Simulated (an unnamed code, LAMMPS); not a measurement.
# Site preference of In in place of Ga in amorphous 59Ga2O3-41P2O5 (mol %) (128 atoms): runs compared

At which site of amorphous 59Ga2O3-41P2O5 (mol %) (128 atoms) does In in place of Ga cost least, and what about the site decides it?

Computed with the unnamed code: Kohn-Sham DFT, PBE, PAW (set soft_1), plane waves.

### 1. The cell as built

The cell holds 128 atoms: 26 Ga, 18 P and 84 O. Cell: a = 11.458 Å, b = 11.458 Å, c = 11.458 Å, α = 90.0°, β = 90.0°, γ = 90.0°. 128 atoms (26 Fe, 18 P, 84 O) placed at random at 3.33 g/cm³, melted at 5000 K for 10 ps at fixed volume with the Morse and Coulomb pair potential with partial charges (Pedone, Malavasi, Menziani, Cormack and Segre, J. Phys. Chem. B 110, 11780 (2006)). Quenched from 5000 K to 300 K at 100 K/ps and fixed volume, held 10 ps at zero pressure, then minimised at fixed cell. Then Fe was replaced by Ga and the cell scaled by 1.005 (the potential has no terms for the new elements, so the cell is a start for a DFT relaxation).

Limits known from the start: The quench rate of 100 K/ps is orders of magnitude faster than experiment, which tends to freeze in extra defects. The network of bonds at the start is that of the classical potential that made the cell, and needn't be the one that DFT or experiment would give. Sampling is at Γ alone, for a cell whose shortest periodic width is 11 Å.

### 2. The reference run

The reference is a single point at the end of the relaxation.

Every defect cell starts from the geometry of this run and is relaxed in the fixed cell.

Its input, with most atom lines left out:

```yaml
crystal:
  lattice:
    - [11.45846, 0.0, 0.0]
    - [0.0, 11.45846, 0.0]
    - [0.0, 0.0, 11.45846]
  atoms:
    - { symbol: Ga, position: [0.93188, 0.63978, 0.54498] }
    - { symbol: Ga, position: [0.78028, 0.38576, 0.14206] }
    - { symbol: Ga, position: [0.5173, 0.78022, 0.77445] }
    - { symbol: Ga, position: [0.38452, 0.0944, 0.69535] }
    - { symbol: Ga, position: [0.73518, 0.89565, 0.80782] }
    - { symbol: Ga, position: [0.89662, 0.052, 0.00715] }
    - { symbol: Ga, position: [0.85757, 0.14751, 0.76519] }
    [... atom lines 8 to 128 left out ...]
kpoints:
  mp_grid: { grid: [1, 1, 1] }
hamiltonian:
  xc: pbe
  pseudopotentials: { kind: paw, paw: { folder: soft_1 } }
scf:
  occupations: { method: fixed }
output:
  forces: true
  stress: true
  populations: true
  dos:
    method: { smearing: { sigma: 0.1 } }
    de: 0.1
    projected: { site_lists: { Ga: [Ga], O: [O], P: [P] } }
  eigenvalues: true
  write_density: true
  write_potential: true
  volumetric_format: npy
  elf: true
```

```
free energy per atom   : -1247.3654 eV/atom
r.m.s. force component : 0.00944 eV/Å
pressure               : 2.937 GPa
```

Filled and empty levels are parted by 1.74 eV (at Γ alone); a semilocal functional tends to put such gaps too low. In a disordered cell it changes from sample to sample, and tail or defect levels can set it.

### 3. The runs

Each row is one run, on 8 threads of Arm Neoverse V1, shared host. The free energy is the program's total, comparable only between runs with the same functional, potentials and atoms.

```csv
run,atoms,outcome,"ionic steps, all passes",free energy (eV),time,host memory (GiB)
Single point at the start,128,converged,-,-159650.718,20 s,2.3
Relaxation,128,converged,28,-159662.775,5.9 min,2.3
Single point at the relaxed geometry,128,converged,-,-159662.775,32 s,2.5
"In on a site of Ga, site Ga23",128,converged,20,-161476.368,12 min,4.4
"In on a site of Ga, site Ga17",128,converged,12,-161477.225,7.8 min,4.4
"In on a site of Ga, site Ga14",128,converged,18,-161477.175,12 min,4.4
"In on a site of Ga, site Ga19",128,converged,14,-161476.965,9.1 min,4.4
"In on a site of Ga, site Ga25",128,converged,10,-161476.442,6.9 min,4.4
"In on a site of Ga, site Ga8",128,converged,24,-161477.457,16 min,4.4
```

In some runs the program notes that starting moments were not kept.

A closer look about site Ga8, the cheapest one, after relaxation: 10 atoms, nearest first, numbered in the order of the input, with positions taken from that point.

```csv
atom,x,y,z,distance (Å),bonds
In8,0.42,-0.69,-0.04,0.81,6
O117,-1.45,0.70,-0.32,1.64,2
O58,1.08,0.77,-1.35,1.89,2
O127,1.27,0.13,1.85,2.25,3
O46,-0.72,-1.92,-1.26,2.41,2
O123,-0.77,-1.19,1.97,2.43,3
P42,-1.78,1.95,-1.11,2.86,4
P34,0.38,-0.69,2.88,2.99,4
O113,1.58,-2.50,0.67,3.03,2
O91,0.91,2.81,1.02,3.13,2
```

The column of bonds counts only the pairs O-Ga within 2.50 Å, O-P within 2.02 Å, O-In within 2.52 Å; other neighbours, such as metal atoms beside each other in a compound, aren't counted, and periodic images can show an atom twice.

### 4. The sites compared

All these cells hold the same atoms, so their energies can be compared with no chemical potential.

```csv
site,neighbours,mean distance (Å),atoms within 6 Å,energy over the best site (eV),before relaxation (eV),gain on relaxing (eV)
Ga8,O4,1.86,74,0.00,0.73,2.26
Ga17,O6,2.04,73,0.23,0.00,1.29
Ga14,O5,1.95,69,0.28,0.29,1.53
Ga19,O4,1.86,71,0.49,1.30,2.33
Ga25,O5,1.96,75,1.01,1.13,1.64
Ga23,O4,1.84,78,1.09,1.58,2.02
```

Neighbours are those of the relaxed host within 2.43 Å (O-Ga); other pairs aren't counted.

### 5. Outcome

The cheapest site is Ga8 (4 neighbours, O4); the dearest, Ga23 (4 neighbours, O4), costs 1.1 eV more. By coordination the energies over the best site are 0.00 to 1.09 eV with 4 neighbours, 0.28 to 1.01 eV with 5 neighbours and 0.23 eV with 6 neighbours. Relaxation changes the order: the best site before relaxing was Ga17.

**Limits.** Defects are neutral and interact with their images. The reference ran with fixed occupations, but 6 of the 6 defect cells with fermi-dirac smearing of 0.025 eV, spin polarised. In a disordered cell the relaxation can also rearrange atoms far from the site. In the spin-polarised runs the search for a state of lower energy was switched off. Only 6 of the 26 Ga sites were tried; unless symmetry makes the others alike to these, a cheaper one may exist. The stress is far from hydrostatic: its diagonal is 4.6, 3.1, 1.1 GPa, compression counted positive. The pressure of 2.9 GPa says that the cell would expand at this level of theory.

The DFT runs together took 70 min of wall time.

[Logs are printed without paths, hosts, clocks, repeated set-up lines and the standing remarks that a program may print on its own settings, such as how far it seeks lower states.]

[Hosts, paths, dates, database ids (printed as entryN), source tags and the programs' standing remarks are cut or masked in the printed files.]
